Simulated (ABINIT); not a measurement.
## K2Se (Fm-3m): a self-consistent loop beyond G0W0, cycle by cycle

How far does self-consistency move the gap of K2Se (Fm-3m)?

Main program and level: ABINIT 10.8.3; LDA and many-body steps on it, plane waves.

## 1. Starting point

It takes space group Fm-3m (No. 225, cubic). The conventional cell has a = 7.676 Å, b = 7.676 Å, c = 7.676 Å, α = 90.00°, β = 90.00°, γ = 90.00°. Nearest to K lie 4 Se at 3.32 Å. Nearest to Se lie 8 K at 3.32 Å. Farther neighbours and most contacts between anions are not listed.

The cell and positions come from the Crystallography Open Database and are kept as given unless a step says otherwise.

## 2. Empty states on the mesh, 2×2×2 mesh, 103 bands

This step: ABINIT 10.8.3; DFT, LDA, plane waves, norm-conserving pseudopotentials.

The sums over transitions need many empty states on a uniform mesh; this step solves for them.

File run.abi:

```
acell 3*1.0 Angstrom
rprim 
  0.000000000000 3.838000000000 3.838000000000
  3.838000000000 0.000000000000 3.838000000000
  3.838000000000 3.838000000000 0.000000000000
ntypat 2
znucl 19 34
natom 3
typat 1 1 2
xred 
  0.250000000000 0.250000000000 0.250000000000
  0.750000000000 0.750000000000 0.750000000000
  0.000000000000 0.000000000000 0.000000000000
pp_dirpath "pseudos"
pseudos "K.upf, Se.upf"
ecut 48
ngkpt 2 2 2
nshiftk 1
shiftk 0 0 0
kptopt 1
chksymbreak 0
iscf -2
irdden 1
istwfk *1
nband 103
nbdbuf 8
tolwfr 1e-09
nstep 60
prtvol 0
indata_prefix "in"
outdata_prefix "out"
tmpdata_prefix "tmp"
```

Launch:

```bash
> OMP_NUM_THREADS=1 mpirun -n 3 abinit run.abi > log
```

Numbers of over 12 decimals in the logs are rounded to 6 here.

What it wrote:

```text
.Version 10.8.3 of ABINIT. v10.8.2 released Aug 2026.

 Symmetries : space group Fm -3 m (#225); Bravais cF (face-center cubic)
[... echo of the input left out ...]
== DATASET  1 ==================================================================
-   mpi_nproc: 3, omp_nthreads: 1 (-1 if OMP is not activated)

--- !DatasetInfo
iteration_state: {dtset: 1, }
dimensions: {natom: 3, nkpt: 3, mband: 103, nsppol: 1, nspinor: 1, nspden: 1, mpw: 12150, }
cutoff_energies: {ecut:  48.0, pawecutdg:  -1.0, }
[...]
1.26891    1.26891    1.28478    1.28478    1.32245    1.43660    1.44050    1.44050
   1.44182    1.44182    1.44182    1.54848    1.54848    1.54848    1.57473    1.57473
   1.57473    1.58510    1.58510    1.58513    1.60212    1.60213    1.60329
 prteigrs : prtvol=0 or 1, do not print more k-points.

== END DATASET(S) ==============================================================
================================================================================

 -outvars: echo values of variables after computation  --------
            nband         103
             nkpt           3
          spgroup         225
 [... the other variables as echoed above ...]

 Calculation completed.
```

Wall time 46 s (3 MPI ranks of Arm Neoverse V1, shared host); peak memory 0.36 GiB.

Numbers from this step:

```yaml
gap: 1.896 eV
k_of_the_valence_top: 0.5, 0.5, 0
k_of_the_conduction_bottom: 0, 0, 0
least_direct_gap: 2.037 eV
k_points_computed: 3
lowest_point_of_the_top_converged_band_above_the_valence_top: 37.98 eV
```

On this mesh the gap is 1.896 eV.

The density comes from a self-consistent run that is not shown.

## 3. Screening, 2×2×2 mesh, 95 bands, screening to 106.1 eV

The RPA dielectric matrix is built and inverted for each q.

This step: RPA screening on LDA, plane waves, norm-conserving pseudopotentials.

run.abi: that of step 2 with these lines changed.

```diff
@@ -21,10 +21,11 @@
 chksymbreak 0
-iscf -2
-irdden 1
 istwfk *1
-nband 103
-nbdbuf 8
-tolwfr 1e-09
-nstep 60
-prtvol 0
+occopt 1
+irdwfk 1
+optdriver 3
+nband 95
+ecuteps 3.9
+inclvkb 2
+awtr 1
+symchi 1
 indata_prefix "in"
```

Launch:

```bash
> OMP_NUM_THREADS=1 mpirun -n 4 abinit run.abi > log
```

What it wrote:

```text
.Version 10.8.3 of ABINIT. v10.8.2 released Aug 2026.

 Symmetries : space group Fm -3 m (#225); Bravais cF (face-center cubic)
[... echo of the input left out ...]
== DATASET  1 ==================================================================
-   mpi_nproc: 4, omp_nthreads: 1 (-1 if OMP is not activated)

--- !DatasetInfo
iteration_state: {dtset: 1, }
dimensions: {natom: 3, nkpt: 3, mband: 95, nsppol: 1, nspinor: 1, nspden: 1, mpw: 12150, }
cutoff_energies: {ecut:  48.0, pawecutdg:  -1.0, }
electrons: {nelect:   4.20000000E+01, charge:   0.00000000E+00, occopt:   1.00000000E+00, tsmear:   1.00000000E-02, }

 SCREENING: Calculation of the susceptibility and dielectric matrices

 Based on a program developped by R.W. Godby, V. Olevano, G. Onida, and L. Reining.
 Incorporated in ABINIT by V. Olevano, G.-M. Rignanese, and M. Torrent.
.Using double precision arithmetic ; gwpc =  8

[... cell and pseudopotentials left out ...]
--------------------------------------------------------------------------------

 ==== K-mesh for the wavefunctions ====
 Number of points in the irreducible wedge :     3
[... list of points left out ...]
 Together with 48 symmetry operations and time-reversal symmetry
 yields     8 points in the full Brillouin Zone.

 ==== Q-mesh for the screening function ====
 Number of points in the irreducible wedge :     3
[... list of points left out ...]
 Together with 48 symmetry operations and time-reversal symmetry
 yields     8 points in the full Brillouin Zone.

 setmesh: FFT mesh size selected  =    45x   45x   45
          total number of points  =        91125

 vcoul_init : cutoff-mode = AUXILIARY_FUNCTION
 q-points for optical limit:   1
     1)      0.000010    0.000020    0.000030

- screening: taking advantage of time-reversal symmetry
- Maximum band index for partially occupied states nbvw = 21
- Remaining bands to be divided among processors   nbcw = 74
- Number of bands treated by each node ~18

 Number of electrons calculated from density =   42.0000; Expected =   42.0000
 average of density, n =  0.055044
 r_s =    1.6308
 omega_plasma =   22.6313 [eV]

 calculating chi0 at frequencies [eV] :
  1    0.000000E+00    0.000000E+00
  2    0.000000E+00    2.263130E+01

--------------------------------------------------------------------------------
  q-point number  1        q = ( 0.000000, 0.000000, 0.000000) [r.l.u.]
--------------------------------------------------------------------------------
[... chi0 elements left out ...]
 For q-point:  0.000010 0.000020 0.000030
  dielectric constant =   4.5333
  dielectric constant without local fields =   5.5602

  Average fulfillment of the sum rule on Im[epsilon] for q-point    1 :     37.36  [%]
[... wings left out ...]
  q-point number  2        q = ( 0.500000, 0.000000, 0.000000) [r.l.u.]
--------------------------------------------------------------------------------
[... chi0 elements left out ...]
  Average fulfillment of the sum rule on Im[epsilon] for q-point    2 :     41.45  [%]

 [... 1 further q-points ...]
```

The job ended after 18 s (4 MPI ranks; peak memory 1.3 GiB).

Numbers from this step:

```
ε∞ with local fields, on this mesh, along the program's q direction : 4.533
the same without local fields                                       : 5.560
plasma frequency                                                    : 22.63 eV
plane waves in the screening matrix                                 : 283
```

Local fields lower ε∞ by 18 %. On a Γ-centred mesh this coarse the value itself is usually too large, while a short band sum pulls it down.

## 4. G0W0

The self-energy is evaluated for the states that the input lists, and the levels follow from it, in one-shot runs by the linearised quasiparticle equation.

This step: G0W0 on LDA, plane waves, norm-conserving pseudopotentials.

run.abi: that of step 3 with these lines changed.

```diff
@@ -24,8 +24,17 @@
 irdwfk 1
-optdriver 3
+optdriver 4
 nband 95
+gwcalctyp 0
+ecutsigx 48
+symsigma 1
+nkptgw 2
+kptgw 
+  0.5000000000 0.5000000000 0.0000000000
+  0.0000000000 0.0000000000 0.0000000000
+bdgw 
+  20 23
+  19 24
 ecuteps 3.9
-inclvkb 2
-awtr 1
-symchi 1
+irdscr 1
+ppmodel 1
 indata_prefix "in"
```

What it wrote:

```text
.Version 10.8.3 of ABINIT. v10.8.2 released Aug 2026.

 Symmetries : space group Fm -3 m (#225); Bravais cF (face-center cubic)
[... echo of the input left out ...]
== DATASET  1 ==================================================================
-   mpi_nproc: 4, omp_nthreads: 1 (-1 if OMP is not activated)

--- !DatasetInfo
iteration_state: {dtset: 1, }
dimensions: {natom: 3, nkpt: 3, mband: 95, nsppol: 1, nspinor: 1, nspden: 1, mpw: 12150, }
cutoff_energies: {ecut:  48.0, pawecutdg:  -1.0, }
electrons: {nelect:   4.20000000E+01, charge:   0.00000000E+00, occopt:   1.00000000E+00, tsmear:   1.00000000E-02, }

 SIGMA: Calculation of the GW corrections

 Based on a program developped by R.W. Godby, V. Olevano, G. Onida, and L. Reining.
 Incorporated in ABINIT by V. Olevano, G.-M. Rignanese, and M. Torrent.
.Using double precision arithmetic ; gwpc =  8

[... cell and pseudopotentials left out ...]
--------------------------------------------------------------------------------

 ==== K-mesh for the wavefunctions ====
 Number of points in the irreducible wedge :     3
[... list of points left out ...]
 Together with 48 symmetry operations and time-reversal symmetry
 yields     8 points in the full Brillouin Zone.

 ==== Q-mesh for screening function ====
 Number of points in the irreducible wedge :     3
[... list of points left out ...]
 Together with 48 symmetry operations and time-reversal symmetry
 yields     8 points in the full Brillouin Zone.

 vcoul_init : cutoff-mode = AUXILIARY_FUNCTION
 q-points for optical limit:   1
     1)      0.000010    0.000020    0.000030
 setmesh: FFT mesh size selected  =    64x   64x   64
          total number of points  =       262144

 Number of electrons calculated from density =   42.0000; Expected =   42.0000
 average of density, n =  0.055044
 r_s =    1.6308
 omega_plasma =   22.6313 [eV]

 === KS Band Gaps ===
  >>>> For spin  1
   Minimum direct gap =   2.0370 [eV], located at k-point      :   0.0000  0.0000  0.0000
   Fundamental gap    =   1.8954 [eV], Top of valence bands at :   0.5000  0.5000  0.0000
                                       Bottom of conduction at :   0.0000  0.0000  0.0000
 SIGMA fundamental parameters:
 PLASMON POLE MODEL  1
 number of plane-waves for SigmaX                12039
 number of plane-waves for SigmaC and W            283
 number of plane-waves for wavefunctions         12039
 number of bands                                    95
 number of independent spin polarizations            1
 number of spinorial components                      1
 number of k-points in IBZ                           3
 number of q-points in IBZ                           3
 number of symmetry operations                      48
 number of k-points in BZ                            8
 number of q-points in BZ                            8
 number of frequencies for dSigma/dE                 9
 frequency step for dSigma/dE [eV]                0.25
 number of omega for Sigma on real axis              0
 max omega for Sigma on real axis  [eV]           0.00
 zcut for avoiding poles [eV]                     0.10

 EPSILON^-1 parameters (SCR file):
 dimension of the eps^-1 matrix on file            283
 dimension of the eps^-1 matrix used               283
 number of plane-waves for wavefunctions         12039
 number of bands                                    95
 number of q-points in IBZ                           3
 number of frequencies                               2
 number of real frequencies                          1
 number of imag frequencies                          1

 matrix elements of self-energy operator (all in [eV])

 Perturbative Calculation

--- !SelfEnergy_ee
iteration_state: {dtset: 1, }
kpoint     : [   0.500,    0.500,    0.000, ]
spin       : 1
KS_gap     :    3.186
QP_gap     :    4.254
Delta_QP_KS:    1.067
data: !SigmaeeData |
     Band     E0 <VxcDFT>   SigX SigC(E0)      Z dSigC/dE  Sig(E)    E-E0       E
       20   1.333 -12.865 -15.166   1.897   0.794  -0.259 -13.186  -0.322   1.011
       21   1.333 -12.865 -15.166   1.897   0.794  -0.259 -13.186  -0.322   1.011
       22   4.519  -6.138  -2.411  -2.837   0.838  -0.193  -5.392   0.746   5.265
       23   6.073  -8.433  -3.605  -3.077   0.830  -0.205  -6.980   1.453   7.526

--- !SelfEnergy_ee
iteration_state: {dtset: 1, }
kpoint     : [   0.000,    0.000,    0.000, ]
spin       : 1
KS_gap     :    2.037
QP_gap     :    3.214
Delta_QP_KS:    1.177
data: !SigmaeeData |
     Band     E0 <VxcDFT>   SigX SigC(E0)      Z dSigC/dE  Sig(E)    E-E0       E
       19   1.191 -12.522 -14.767   1.877   0.793  -0.261 -12.814  -0.292   0.899
       20   1.191 -12.522 -14.767   1.877   0.793  -0.261 -12.814  -0.292   0.899
       21   1.191 -12.522 -14.767   1.877   0.793  -0.261 -12.814  -0.292   0.899
       22   3.228  -7.106  -3.228  -2.819   0.836  -0.196  -6.220   0.886   4.114
       23   6.490  -8.961  -3.837  -3.058   0.831  -0.204  -7.245   1.716   8.205
       24   6.490  -8.961  -3.837  -3.058   0.831  -0.204  -7.245   1.716   8.205

== END DATASET(S) ==============================================================
================================================================================

 -outvars: echo values of variables after computation  --------
           etotal      0.0000000000E+00
            nband          95
             nkpt           3
          spgroup         225
 [... the other variables as echoed above ...]

 Calculation completed.
```

Run time: 8.7 s. Hardware: 4 MPI ranks; peak memory 1.2 GiB; 34 s of CPU time.

Numbers from this step:

| Property | Result |
| --- | --- |
| G0W0 gap on the points computed | 3.103 eV |
| starting gap on the mesh | 1.896 eV |
| k of the valence top | 0.5, 0.5, 0 |
| k of the conduction bottom | 0, 0, 0 |
| Z at the valence top | 0.794 |
| Z at the conduction bottom | 0.836 |
| least direct G0W0 gap on the computed points | 3.215 eV |

The gap on the mesh goes from 1.90 eV to 3.10 eV, a correction of +1.21 eV.

## 5. evGW0, cycle 1

This step: evGW0 on LDA, plane waves, norm-conserving pseudopotentials.

run.abi: that of step 4 with these lines changed.

```diff
@@ -26,12 +26,14 @@
 nband 95
-gwcalctyp 0
+gwcalctyp 10
 ecutsigx 48
 symsigma 1
-nkptgw 2
+nkptgw 3
 kptgw 
+  0.0000000000 0.0000000000 0.0000000000
+  0.5000000000 0.0000000000 0.0000000000
   0.5000000000 0.5000000000 0.0000000000
-  0.0000000000 0.0000000000 0.0000000000
 bdgw 
-  20 23
-  19 24
+  19 27
+  19 27
+  19 27
 ecuteps 3.9
```

What it wrote:

```text
.Version 10.8.3 of ABINIT. v10.8.2 released Aug 2026.

 Symmetries : space group Fm -3 m (#225); Bravais cF (face-center cubic)
[... echo of the input left out ...]
== DATASET  1 ==================================================================
-   mpi_nproc: 4, omp_nthreads: 1 (-1 if OMP is not activated)

--- !DatasetInfo
iteration_state: {dtset: 1, }
dimensions: {natom: 3, nkpt: 3, mband: 95, nsppol: 1, nspinor: 1, nspden: 1, mpw: 12150, }
cutoff_energies: {ecut:  48.0, pawecutdg:  -1.0, }
electrons: {nelect:   4.20000000E+01, charge:   0.00000000E+00, occopt:   1.00000000E+00, tsmear:   1.00000000E-02, }

 SIGMA: Calculation of the GW corrections

 Based on a program developped by R.W. Godby, V. Olevano, G. Onida, and L. Reining.
 Incorporated in ABINIT by V. Olevano, G.-M. Rignanese, and M. Torrent.
.Using double precision arithmetic ; gwpc =  8

[... cell and pseudopotentials left out ...]
--------------------------------------------------------------------------------

 ==== K-mesh for the wavefunctions ====
 Number of points in the irreducible wedge :     3
[... list of points left out ...]
 Together with 48 symmetry operations and time-reversal symmetry
 yields     8 points in the full Brillouin Zone.

 ==== Q-mesh for screening function ====
 Number of points in the irreducible wedge :     3
[... list of points left out ...]
 Together with 48 symmetry operations and time-reversal symmetry
 yields     8 points in the full Brillouin Zone.

 vcoul_init : cutoff-mode = AUXILIARY_FUNCTION
 q-points for optical limit:   1
     1)      0.000010    0.000020    0.000030
 setmesh: FFT mesh size selected  =    64x   64x   64
          total number of points  =       262144

 Number of electrons calculated from density =   42.0000; Expected =   42.0000
[...]
--- !SelfEnergy_ee
iteration_state: {dtset: 1, }
kpoint     : [   0.500,    0.000,    0.000, ]
spin       : 1
KS_gap     :    4.305
QP_gap     :    5.706
Delta_QP_KS:    1.401
data: !SigmaeeData |
     Band     E_DFT   <VxcDFT>   E(N-1)  <Hhartree>   SigX  SigC[E(N-1)]    Z     dSigC/dE  Sig[E(N)]  DeltaE  E(N)_pert E(N)_diago
[...]
--- !SelfEnergy_ee
iteration_state: {dtset: 1, }
kpoint     : [   0.500,    0.500,    0.000, ]
spin       : 1
KS_gap     :    3.186
QP_gap     :    4.254
Delta_QP_KS:    1.067
data: !SigmaeeData |
     Band     E_DFT   <VxcDFT>   E(N-1)  <Hhartree>   SigX  SigC[E(N-1)]    Z     dSigC/dE  Sig[E(N)]  DeltaE  E(N)_pert E(N)_diago
[...]
26     8.354    -8.457     8.354    16.811    -3.320    -3.343     0.822    -0.217    -6.983     1.474     9.828    10.148
       27     8.354    -8.457     8.354    16.811    -3.320    -3.343     0.822    -0.217    -6.983     1.474     9.828    10.148

 New Fermi energy :        9.584441E-02 Ha ,    2.608059E+00 eV

 === QP Band Gaps ===
  >>>> For spin  1
   Minimum direct gap =   3.4639 [eV], located at k-point      :   0.0000  0.0000  0.0000
   Fundamental gap    =   3.3579 [eV], Top of valence bands at :   0.5000  0.0000  0.0000
                                       Bottom of conduction at :   0.0000  0.0000  0.0000

 writing QP data on file : out_QPS

 Convergence of QP corrections
 >>>>> For spin  1 <<<<<
.  kptgw no:  1; Maximum DeltaE = (   0.000   0.000) for band index:  6
.  kptgw no:  2; Maximum DeltaE = (   0.000   0.000) for band index:  8
.  kptgw no:  3; Maximum DeltaE = (   1.716  -0.000) for band index:  6

== END DATASET(S) ==============================================================
================================================================================

 -outvars: echo values of variables after computation  --------
           etotal      0.0000000000E+00
            nband          95
             nkpt           3
          spgroup         225
 [... the other variables as echoed above ...]

 Calculation completed.
```

Run time: 18 s. Hardware: 4 MPI ranks; peak memory 1.7 GiB; 73 s of CPU time.

This step gave:

| Quantity | Value |
| --- | --- |
| quasiparticle gap on the points computed | 3.358 eV |
| gap of the density functional on the mesh | 1.896 eV |
| k of the valence top | 0.5, 0, 0 |
| k of the conduction bottom | 0, 0, 0 |
| Z at the valence top | 0.794 |
| Z at the conduction bottom | 0.836 |
| least direct quasiparticle gap on the computed points | 3.464 eV |

Against G0W0 in ABINIT (2×2×2 mesh, 95 bands, screening to 106.1 eV, Godby-Needs plasmon pole), the gap moves by +0.255 eV. This first cycle still uses the starting levels; it takes the full correction, at all points of the mesh, and its linearised value is 3.103 eV.

## 6. evGW0, cycle 2

The corrected levels of the last cycle go back in.

run.abi: that of step 5 with these lines changed.

```diff
@@ -41,2 +41,3 @@
 ppmodel 1
+irdqps 1
 indata_prefix "in"
```

What it wrote:

```text
.Version 10.8.3 of ABINIT. v10.8.2 released Aug 2026.

 Symmetries : space group Fm -3 m (#225); Bravais cF (face-center cubic)
[... echo of the input left out ...]
== DATASET  1 ==================================================================
-   mpi_nproc: 4, omp_nthreads: 1 (-1 if OMP is not activated)

--- !DatasetInfo
iteration_state: {dtset: 1, }
dimensions: {natom: 3, nkpt: 3, mband: 95, nsppol: 1, nspinor: 1, nspden: 1, mpw: 12150, }
cutoff_energies: {ecut:  48.0, pawecutdg:  -1.0, }
[...]
Convergence of QP corrections
 >>>>> For spin  1 <<<<<
.  kptgw no:  1; Maximum DeltaE = (   0.000   0.000) for band index:  6
.  kptgw no:  2; Maximum DeltaE = (   0.000   0.000) for band index:  8
.  kptgw no:  3; Maximum DeltaE = (  -0.136  -0.003) for band index:  7

== END DATASET(S) ==============================================================
================================================================================

 -outvars: echo values of variables after computation  --------
           etotal      0.0000000000E+00
            nband          95
             nkpt           3
          spgroup         225
 [... the other variables as echoed above ...]

 Calculation completed.
```

Wall time 18 s (4 MPI ranks); peak memory 1.7 GiB.

Numbers from this step:

- quasiparticle gap on the points computed: 3.271 eV
- gap of the density functional on the mesh: 1.896 eV
- k of the valence top: 0.5, 0.5, 0
- k of the conduction bottom: 0, 0, 0
- least direct quasiparticle gap on the computed points: 3.382 eV

Against the cycle before, the gap moves by −0.087 eV.

(Continued in part 2 of 3.)

[Paths, hosts, dates, memory and timing lines, banners, echoed tables and standing remarks are left out of the program output.]

[Logs are printed without paths, hosts, clocks, repeated set-up lines and the standing remarks that a program may print on its own settings, such as how far it seeks lower states.]

[Runs of the session that timed out or met a known fault of the program may be left out.]

[Hosts, paths, dates, database ids (printed as entryN), source tags and the programs' standing remarks are cut or masked in the printed files.]

[G0W0 gaps are taken among the corrected bands and points alone; a level outside them can change the order at an edge.]

[Where the unnamed code stands beside ABINIT at settings called matched, ABINIT's density can come from a denser mesh and the files from another edition; pairs whose starting gaps differed by over 0.03 eV were left out, so agreement reads better than it is.]
